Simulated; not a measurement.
# InP (F-43m) under biaxial strain in the (001) plane, part 2 of 3

Wanted: the shifts of the zone-centre modes of InP (F-43m) with strain.

DFT LDA, scalar-relativistic, plane waves, PAW; PAW set soft_1.

So far. Step 3 (Tight relaxation): The forces vanish by symmetry and the pressure is 0.000 GPa, within the tolerances set. The cell now holds 24.73 Å³/atom.

The database entry behind the starting cell differs from later determinations by our own check (0.1 to 0.3 % short, probably kX units), so it need not match the best structure at ambient conditions.

In doubt: the program warns that the response may not be converged on this k-mesh (step 4), which bears on the force constants and all frequencies.

## 4. Zone-centre response at rest

The modes at rest are the reference of the series, and the response to a field gives the dielectric tensor and the Born charges.

File input.yaml:

```yaml
crystal:
  lattice:
    - [0.0, 2.9134906291, 2.9134906291]
    - [2.9134906291, 0.0, 2.9134906291]
    - [2.9134906291, 2.9134906291, 0.0]
  atoms:
    - { symbol: P, position: [0.75, 0.75, 0.75] }
    - { symbol: In, position: [0.0, 0.0, 0.0] }
kpoints:
  mp_grid: { grid: [20, 20, 20] }
hamiltonian:
  xc: lda
  pseudopotentials: { kind: paw, paw: { folder: soft_1 }, xc_functional: pbe }
scf:
  occupations: { method: fixed }
output:
  eigenvalues: true
phonons:
  method: dfpt
  dielectric: true
  rigid_motions: translations
```

Launch:

```
> dft run input.yaml --threads 4 --pin off --max-ram 10240MiB --backend cpu --events-out ev --progress --plain --runs-dir out
```

Numbers of over 12 decimals in the logs are rounded to 6 here.

The log of the run:

```text
[...]
Crystal: 2 atoms, lattice volume = 49.462 Å³
Basis set: ecut = 420 eV, 941 PW (Γ), exchange–correlation on 60×60×60 points (8 copies of the dense FFT grid, shifted against one another)
Bands: 13, of which v1, the nominal top of the filled ones, is band 9 counted from 1 (8 counted from 0)
Symmetry: 24 space group operations
k-points: 1166 of 8000 (irreducible under 4 space group operations, time reversal used)
[...]
SCF iter   1: F=—  HF=-6183.863573 eV  |F-HF|=—  |Δ(HF+E_count)|=         —  Δρ=3.30e-2  dr2=7.93e-1  ethr=3.10e-3  ⟨swp⟩=5.0  Hψ=80860  notcnv=0  defer=2208
[...]
SCF iter   8: F=-6183.604890 eV  HF=-6183.604890 eV  |F-HF|=8.19e-12  |Δ(HF+E_count)|=  6.51e-10  Δρ=1.32e-7  dr2=1.28e-11  ethr=1.00e-12  ⟨swp⟩=10.6  Hψ=115005  notcnv=0
SCF 1 converged in 8 iterations: F = -6183.604890 eV  dr2 = 1.28e-11
[...]
NSCF: frozen V_eff on 1 k-points
DFPT response loops at Γ: preconditioner auto → none (the input reference at scf.mixing.eps_inf says where Resta's filter doesn't serve); β = 0.50; Broyden in place of MSR1
── the response to a field inside a basis, on 22×22×22 k-points: an SCF that follows is theirs, and a resumed run solves both again ──
Bands: 10, of which v1, the nominal top of the filled ones, is band 9 counted from 1 (8 counted from 0)
k-points: 1012
[...]
Eigensolver: Dense (1012 Hₖ)
SCF iter   1: F=—  HF=-6183.602693 eV  |F-HF|=—  |Δ(HF+E_count)|=         —  Δρ=6.44e-5  dr2=3.59e-7  ethr=1.00e-1
[...]
SCF iter   3: F=-6183.602694 eV  HF=-6183.602694 eV  |F-HF|=1.09e-8  |Δ(HF+E_count)|=   5.16e-8  Δρ=4.51e-6  dr2=9.47e-9  ethr=5.86e-10
SCF 1 converged in 3 iterations: F = -6183.602694 eV  dr2 = 9.47e-9
[...]
WARN: field response: ε∞ stands inside a basis, on 22×22×22 points; the force constants stand on the 20×20×20 k-mesh, whose period is 11.28 times the interband length at k = (0.0000, 0.0000, 0.0000), direct gap 0.575 eV, under 14: take them and everything formed from them as unconverged, and compare with a denser kpoints.mp_grid
SCF converged after 8 iterations
Free energy (F): -6183.604890 eV
[...]
Internal energy: -6183.604890 eV  (E = F + TS)
E sigma→0 (E₀):  -6183.604890 eV
Fermi energy:    6.998179 eV
[...]
--- Band table (eV; the first three rows and the last of 1166) ---
  k-point 0: bands = [... 5 lower, -4.6804, 6.9982, 6.9982, 6.9982, 7.5732, 10.9565, 10.9565, 10.9565]
  k-point 1: bands = [... 5 lower, -4.6504, 6.5149, 6.9632, 6.9632, 7.9614, 10.9601, 11.0086, 11.0086]
  k-point 2: bands = [... 5 lower, -4.5613, 5.7763, 6.8665, 6.8665, 8.3969, 11.0254, 11.1505, 11.1505]
  k-point 1165: bands = [... 5 lower, -2.0901, 1.1991, 3.9204, 3.9445, 11.1799, 11.3334, 12.4454, 13.0425]
--- Phonons (Γ-DFPT): 2 representative perturbations + reference, on 1166 of 8000 k-points (Σ response iterations 6) ---
  k mesh reduced under 4 symmetry operations, with k and −k counted as one. Each operation leaves every solved perturbation unchanged. A smaller set is not considered because the run solves the response to a homogeneous field
  ASR residual: 1.133e-4 → 0.000e0 eV/Å²; symmetrization residual: 3.233e-6 eV/Å²
  ASR residual per site (eV/Å²): 1.13e-4 3.98e-5
  Γ frequencies (cm⁻¹): 0.00 0.00 0.00 303.62 303.62 303.62
  ε∞ (high-frequency dielectric tensor):
       11.644464    -0.000000     0.000000
       -0.000000    11.644464     0.000000
        0.000000     0.000000    11.644464
  ε⁰ (static dielectric tensor: ions relaxed, cell fixed):
       14.330477     0.000000     0.000000
        0.000000    14.330477     0.000000
        0.000000     0.000000    14.330477
  ε⁰ − ε∞ (ionic part):
        2.686013     0.000000     0.000000
        0.000000     2.686013     0.000000
        0.000000     0.000000     2.686013
  softest optical mode at Γ: 303.62 cm⁻¹; the repairs (sum rule, projections) moved no ω² at Γ by more than (1.08 cm⁻¹)²
  Born effective charges Z* (e; rows j = field, columns β = displacement):
    site 0:
        -2.46400   -0.00000   -0.00000
        -0.00000   -2.46400   -0.00000
        -0.00000   -0.00000   -2.46400
    site 1:
         2.46400    0.00000    0.00000
         0.00000    2.46400    0.00000
         0.00000    0.00000    2.46400
  Z* charge neutrality: 6.077e-4 e pre-enforcement
  solved inside a basis spanned on kpoints, on 22×22×22 k-points transformed towards the longest dipole: ε∞ is read to err by 3.4e-2, Z* by 1.4e-2 e (field_mesh: kpoints solves on kpoints); Z* is corrected for what the basis lacks
  optical modes at Γ without the LO–TO term, one row a degenerate level:
      ω (cm⁻¹)  modes    IR ((D/Å)²/amu)
        303.62      3            17.2263
  optical modes at Γ + LO–TO along q̂ = [1.0000, 0.0000, 0.0000]:
      ω (cm⁻¹)  modes    IR ((D/Å)²/amu)
        303.62      2            11.4842
        336.82      1             5.7421
  optical modes at Γ + LO–TO along q̂ = [0.0000, 1.0000, 0.0000]:
      ω (cm⁻¹)  modes    IR ((D/Å)²/amu)
        303.62      2            11.4842
        336.82      1             5.7421
  optical modes at Γ + LO–TO along q̂ = [0.0000, 0.0000, 1.0000]:
      ω (cm⁻¹)  modes    IR ((D/Å)²/amu)
        303.62      2            11.4842
        336.82      1             5.7421
```

It took 1.9 min on 4 threads of Arm Neoverse V2, shared host; peak memory 3.1 GiB; 7.2 min of CPU time.

The column dr2 measures how far the density is from self-consistency, as an energy; F and HF (Harris–Foulkes) agree once it is small.

This step gave:

```
sum-rule residual before enforcement                    : 1.13e-4 eV/Å²
miss of the charge sum rule                             : 6.08e-4 e
estimated error of the dielectric tensor                : 0.03444
estimated error of the Born charges                     : 0.01413 e
point group                                             : -43m
highest optical mode at the zone centre (no LO-TO term) : 303.6 cm⁻¹
lowest optical zone-centre mode                         : 303.6 cm⁻¹
mean high-frequency dielectric constant                 : 11.64
largest Born charge (third of the trace)                : -2.464 e
mean static dielectric constant                         : 14.33
top of the zone-centre spectrum with the field          : 336.8 cm⁻¹
```

Without the LO-TO term. Patterns of degenerate modes are one choice out of their space. The modes at Γ (shares of kinetic energy by element, %):

| mode | frequency (cm⁻¹) | symmetry | P % | In % |
| --- | --- | --- | --- | --- |
| 1 | 0.0 | acoustic | 21 | 79 |
| 2 | 0.0 | acoustic | 21 | 79 |
| 3 | 0.0 | acoustic | 21 | 79 |
| 4 | 303.6 | T2 | 79 | 21 |
| 5 | 303.6 | T2 | 79 | 21 |
| 6 | 303.6 | T2 | 79 | 21 |

Displacements in mode 5 (303.6 cm⁻¹), the largest set to 1:
```
P1   0.00  1.00  0.00
In2  0.00 -0.27  0.00
```

Optical modes at the zone centre, without and with the macroscopic field of the longitudinal modes; each column is sorted by frequency, so a row need not hold one and the same mode. Modes with and without the field, by row:

| rank among optical modes | no field (cm⁻¹) | q along (1, 0, 0) (cm⁻¹) |
| --- | --- | --- |
| 1 | 303.6 | 303.6 |
| 2 | 303.6 | 303.6 |
| 3 | 303.6 | 336.8 |

Born charge (rows field, columns displacement) (e), principal values of the symmetric part by kind of site:

| atom | atoms with these values | low | middle | high | mean |
| --- | --- | --- | --- | --- | --- |
| P1 | 1 | -2.46 | -2.46 | -2.46 | -2.46 |
| In2 | 1 | 2.46 | 2.46 | 2.46 | 2.46 |

In full for In2:

```
2.46 0.00 0.00
0.00 2.46 0.00
0.00 0.00 2.46
```

High-frequency dielectric tensor:

```
11.64  0.00  0.00
 0.00 11.64  0.00
 0.00  0.00 11.64
```

Static dielectric tensor (ions relaxed, fixed cell):

```
14.33  0.00  0.00
 0.00 14.33  0.00
 0.00  0.00 14.33
```

Transverse modes. Lines of the infrared spectrum (strongest = 100):

| position (cm⁻¹) | label | relative intensity |
| --- | --- | --- |
| 304 | T2 | 100 |

Before it was imposed, the acoustic sum rule was missed by 1.1e-4 eV/Å² and the charge sum rule by 6.1e-4 e. Small misses are needed for a sound result but don't prove that mesh and cutoff are converged. The lowest optical mode is real, 304 cm⁻¹.

The log warns of the k mesh: “the force constants stand on the 20×20×20 k-mesh, whose period is 11.28 times the interband length at k = (0.0000, 0.0000, 0.0000), direct gap 0.575 eV, under 14: take them and everything formed from them as unconverged”. So the frequencies of this run count as unconverged too.

## 5. A member of the series: biaxial strain of +4 % in the (001) plane

The cell takes a biaxial strain of +4 % in the (001) plane. The strained lengths are held, while the rest of the cell and the atoms relax.

input.yaml, the sections that differ from step 4:

```yaml
crystal:
  lattice:
    - [0.0, 3.0300302543, 2.8124642227]
    - [3.0300302543, 0.0, 2.8124642227]
    - [3.0300302543, 3.0300302543, 0.0]
  atoms:
    - { symbol: P, position: [0.75, 0.75, 0.75] }
    - { symbol: In, position: [0.0, 0.0, 0.0] }
  conventional_axes: [[-1, 1, 1], [1, -1, 1], [1, 1, -1]]
scf:
  occupations: { method: gaussian, width: 0.02 }
output:
  forces: true
  stress: true
  eigenvalues: true
relax:
  adjacent_minimum: "off"
  f_tol: 0.001
  max_steps: 60
  cell: { stress_tol: 0.01, fix: [a, b, gamma] }
# kpoints, hamiltonian: as in step 4
# phonons: removed
```

The log of the run:

```text
[...]
Crystal: 2 atoms, lattice volume = 51.643 Å³
Basis set: ecut = 420 eV, 977 PW (Γ)
Bands: 13, of which v1, the nominal top of the filled ones, is band 9 counted from 1 (8 counted from 0)
Symmetry: 8 space group operations
[...]
k-points: 641 of 8000 (time reversal used)
[...]
k-point 640: bands = [... 5 lower, -2.2944, 1.1575, 3.9927, 3.9927, 7.9601, 8.2145, 15.8801, 15.8801]
--- Relaxed structure (3 steps of the walk, 3 accepted, 1 SCFs on fresh bases) ---
[...]
cell:  # Å, volume = 50.9980 Å³
    - [0, 3.0300302543, 2.777341]
    - [3.0300302543, 0, 2.777341]
    - [3.0300302543, 3.0300302543, 0]
  atoms:
    - { symbol: P, position: [0.750000, 0.750000, 0.750000] }
    - { symbol: In, position: [0, 0, 0] }
[key lines of the parts left out:]
SCF converged after 6 iterations
Free energy (F): -6183.562643 eV
Fermi energy:    6.910822 eV
P = ⅓ Tr σ = -2.1993 GPa (-21.993 kbar)
```

The job ended after 38 s (4 threads; peak memory 0.8 GiB; 2.5 min of CPU time).

Relaxation path:

| step | energy less that of the first step (eV) | largest force component (eV/Å) | pressure (GPa) | volume (Å³) |
| --- | --- | --- | --- | --- |
| 1 | 0.0000 | 0.0000 | -2.89 | 51.64 |
| 2 | -0.0020 | 0.0000 | -2.26 | 51.05 |
| 3 | -0.0020 | 0.0000 | -2.20 | 51.00 |
| 4* | -0.0019 | 0.0000 | -2.20 | 51.00 |

Relaxation steps marked * repeat the geometry before them on a plane-wave basis chosen anew for their cell, so energy and pressure can jump there.

Forces are held to the 8 operations that the run works with; a distortion that breaks them can't arise in this run.

| conventional cell, symmetrised | before | after | change |
| --- | --- | --- | --- |
| a (Å) | 4.285 | 4.285 | +0.0 % |
| b (Å) | 4.285 | 4.285 | +0.0 % |
| c (Å) | 5.625 | 5.555 | -1.2 % |
| volume (Å³/atom) | 25.82 | 25.50 | -1.2 % |

The relaxed structure:

```
P In
1.0
     0.00000    3.03003    2.77734
     3.03003    0.00000    2.77734
     3.03003    3.03003    0.00000
P In
1 1
Cartesian
  4.5450 4.5450 4.1660
  0.0000 0.0000 0.0000
```

This step gave:

```
pressure          : -2.199 GPa
volume per atom   : 25.50 Å³
gap on the k-mesh : 0.1433 eV
```

The forces vanish by symmetry.

## 6. Modes of this member: biaxial strain of +4 % in the (001) plane

The zone-centre modes follow for biaxial strain of +4 % in the (001) plane.

input.yaml, the sections that differ from step 5:

```yaml
crystal:
  lattice:
    - [0.0, 3.0300302543, 2.7773408754]
    - [3.0300302543, 0.0, 2.7773408754]
    - [3.0300302543, 3.0300302543, 0.0]
  atoms:
    - { symbol: P, position: [0.75, 0.75, 0.75] }
    - { symbol: In, position: [0.0, 0.0, 0.0] }
output:
  eigenvalues: true
phonons:
  method: dfpt
# kpoints, hamiltonian, scf: as in step 5
# relax: removed
```

The log of the run:

```text
zone centre: on kpoints.mp_grid the ground state, and the responses unless they are solved on pairs of k-points, stand on 1166 of the mesh's 8000 k-points, reduced under 4 symmetry operations, with k and −k counted as one. Each operation leaves every solved displacement unchanged or reverses it
[...]
Crystal: 2 atoms, lattice volume = 50.998 Å³
Basis set: ecut = 420 eV, 977 PW (Γ), exchange–correlation on 60×60×60 points (8 copies of the dense FFT grid, shifted against one another)
Bands: 13, of which v1, the nominal top of the filled ones, is band 9 counted from 1 (8 counted from 0)
Symmetry: 8 space group operations
k-points: 1166 of 8000 (irreducible under 4 space group operations, time reversal used)
[...]
SCF iter   1: F=—  HF=-6183.806895 eV  |F-HF|=—  |Δ(HF+E_count)|=         —  Δρ=3.15e-2  dr2=7.56e-1  ethr=3.10e-3  ⟨swp⟩=6.4  Hψ=104816  notcnv=0
[...]
SCF iter   8: F=-6183.562644 eV  HF=-6183.562644 eV  |F-HF|=9.09e-13  |Δ(HF+E_count)|=  5.77e-10  Δρ=1.10e-7  dr2=6.34e-12  ethr=1.00e-12  ⟨swp⟩=7.1  Hψ=106560  notcnv=0
SCF 1 converged in 8 iterations: F = -6183.562644 eV  dr2 = 6.34e-12
[...]
SCF converged after 8 iterations
Free energy (F): -6183.562644 eV
[...]
Internal energy: -6183.562644 eV  (E = F + TS)
E sigma→0 (E₀):  -6183.562644 eV
Fermi energy:    6.910821 eV
[...]
--- Band table (eV; the first three rows and the last of 1166) ---
  k-point 0: bands = [... 5 lower, -4.8424, 6.4818, 6.4818, 6.8392, 6.9825, 10.5179, 10.6588, 10.6588]
  k-point 1: bands = [... 5 lower, -4.8140, 6.0494, 6.4446, 6.7087, 7.4317, 10.5027, 10.7041, 10.7172]
  k-point 2: bands = [... 5 lower, -4.7293, 5.3437, 6.3415, 6.6201, 7.8742, 10.5053, 10.8236, 10.8916]
  k-point 1165: bands = [... 5 lower, -2.2944, 1.1575, 3.9927, 3.9927, 7.9601, 8.2145, 15.8801, 15.8801]
[...]
ASR residual: 7.789e-5 → 0.000e0 eV/Å²; symmetrization residual: 5.075e-6 eV/Å²
  ASR residual per site (eV/Å²): 7.79e-5 2.55e-5
  Γ frequencies (cm⁻¹): 0.00 0.00 0.00 283.15 291.46 291.46
  non-analytic LO–TO correction: not included (Born effective charges unavailable; polar crystals: no LO–TO splitting at Γ)
```

Elapsed: 75 s, on 4 threads; peak memory 2.2 GiB; 4.7 min of CPU time.

Numbers from this step:

| Item | Value |
| --- | --- |
| sum-rule residual before enforcement | 7.79e-5 eV/Å² |
| point group | -42m |
| highest optical mode at the zone centre (no LO-TO term) | 291.5 cm⁻¹ |
| lowest optical zone-centre mode | 283.1 cm⁻¹ |

Without the LO-TO term. Patterns of degenerate modes are one choice out of their space. Modes at Γ, with each element's share of the kinetic energy:

| mode | frequency (cm⁻¹) | symmetry | P % | In % |
| --- | --- | --- | --- | --- |
| 1 | 0.0 | acoustic | 21 | 79 |
| 2 | 0.0 | acoustic | 21 | 79 |
| 3 | 0.0 | acoustic | 21 | 79 |
| 4 | 283.1 | B2 | 79 | 21 |
| 5 | 291.5 | E | 79 | 21 |
| 6 | 291.5 | E | 79 | 21 |

Without the LO-TO term the lowest optical mode is real, 283 cm⁻¹, and the highest lies at 291.5 cm⁻¹.

## 7. Relaxation of a member: biaxial strain of -4 % in the (001) plane

The cell takes a biaxial strain of -4 % in the (001) plane. The strained lengths are held, while the rest of the cell and the atoms relax.

input.yaml, the sections that differ from step 6:

```yaml
crystal:
  lattice:
    - [0.0, 2.7969510039, 3.0096029994]
    - [2.7969510039, 0.0, 3.0096029994]
    - [2.7969510039, 2.7969510039, 0.0]
  atoms:
    - { symbol: P, position: [0.75, 0.75, 0.75] }
    - { symbol: In, position: [0.0, 0.0, 0.0] }
  conventional_axes: [[-1, 1, 1], [1, -1, 1], [1, 1, -1]]
output:
  forces: true
  stress: true
  eigenvalues: true
relax:
  adjacent_minimum: "off"
  f_tol: 0.001
  max_steps: 60
  cell: { stress_tol: 0.01, fix: [a, b, gamma] }
# kpoints, hamiltonian, scf: as in step 6
# phonons: removed
```

The log of the run:

```text
[...]
Crystal: 2 atoms, lattice volume = 47.088 Å³
Basis set: ecut = 420 eV, 919 PW (Γ)
Bands: 13, of which v1, the nominal top of the filled ones, is band 9 counted from 1 (8 counted from 0)
Symmetry: 8 space group operations
[...]
k-points: 641 of 8000 (time reversal used)
[...]
k-point 640: bands = [... 5 lower, -1.9770, 1.0299, 5.3178, 5.3178, 9.3838, 10.1447, 16.2583, 17.3436]
--- Relaxed structure (3 steps of the walk, 3 accepted, 1 SCFs on fresh bases) ---
[...]
cell:  # Å, volume = 47.5772 Å³
    - [-8.680057359904965e-19, 2.7969510039, 3.040876]
    - [2.7969510039, 0, 3.040876]
    - [2.7969510039, 2.7969510039, -8.066743404872911e-19]
  atoms:
    - { symbol: P, position: [0.750000, 0.750000, 0.750000] }
    - { symbol: In, position: [0, 0, 0] }
[key lines of the parts left out:]
SCF converged after 6 iterations
Free energy (F): -6183.554720 eV
Fermi energy:    7.965125 eV
P = ⅓ Tr σ = 2.8174 GPa (28.174 kbar)
```

Wall time 37 s (4 threads); peak memory 0.76 GiB; 2.4 min of CPU time.

Relaxation path:

| step | energy less that of the first step (eV) | largest force component (eV/Å) | pressure (GPa) | volume (Å³) |
| --- | --- | --- | --- | --- |
| 1 | 0.0000 | 0.0000 | 3.75 | 47.09 |
| 2 | -0.0020 | 0.0000 | 2.80 | 47.59 |
| 3 | -0.0020 | 0.0000 | 2.82 | 47.58 |
| 4* | -0.0021 | 0.0000 | 2.82 | 47.58 |

Relaxation steps marked * repeat the geometry before them on a plane-wave basis chosen anew for their cell, so energy and pressure can jump there.

The run keeps the 8 symmetry operations that it works with, so distortions that break them were not tested.

| conventional cell, symmetrised | before | after | change |
| --- | --- | --- | --- |
| a (Å) | 3.955 | 3.955 | -0.0 % |
| b (Å) | 3.955 | 3.955 | -0.0 % |
| c (Å) | 6.019 | 6.082 | +1.0 % |
| volume (Å³/atom) | 23.54 | 23.79 | +1.0 % |

The relaxed structure:

```
P In
1.0
     0.00000    2.79695    3.04088
     2.79695    0.00000    3.04088
     2.79695    2.79695    0.00000
P In
1 1
Cartesian
  4.1954 4.1954 4.5613
  0.0000 0.0000 0.0000
```

This step gave:

```
pressure          : 2.817 GPa
gap on the k-mesh : 0.5928 eV
volume per atom   : 23.79 Å³
```

The forces vanish by symmetry.

The cell grew by 1.0 % in volume.

(Continued in part 3 of 3.)

[Logs are printed without paths, hosts, clocks, repeated set-up lines and the standing remarks that a program may print on its own settings, such as how far it seeks lower states.]

[Hosts, paths, dates, database ids (printed as entryN), source tags and the programs' standing remarks are cut or masked in the printed files.]
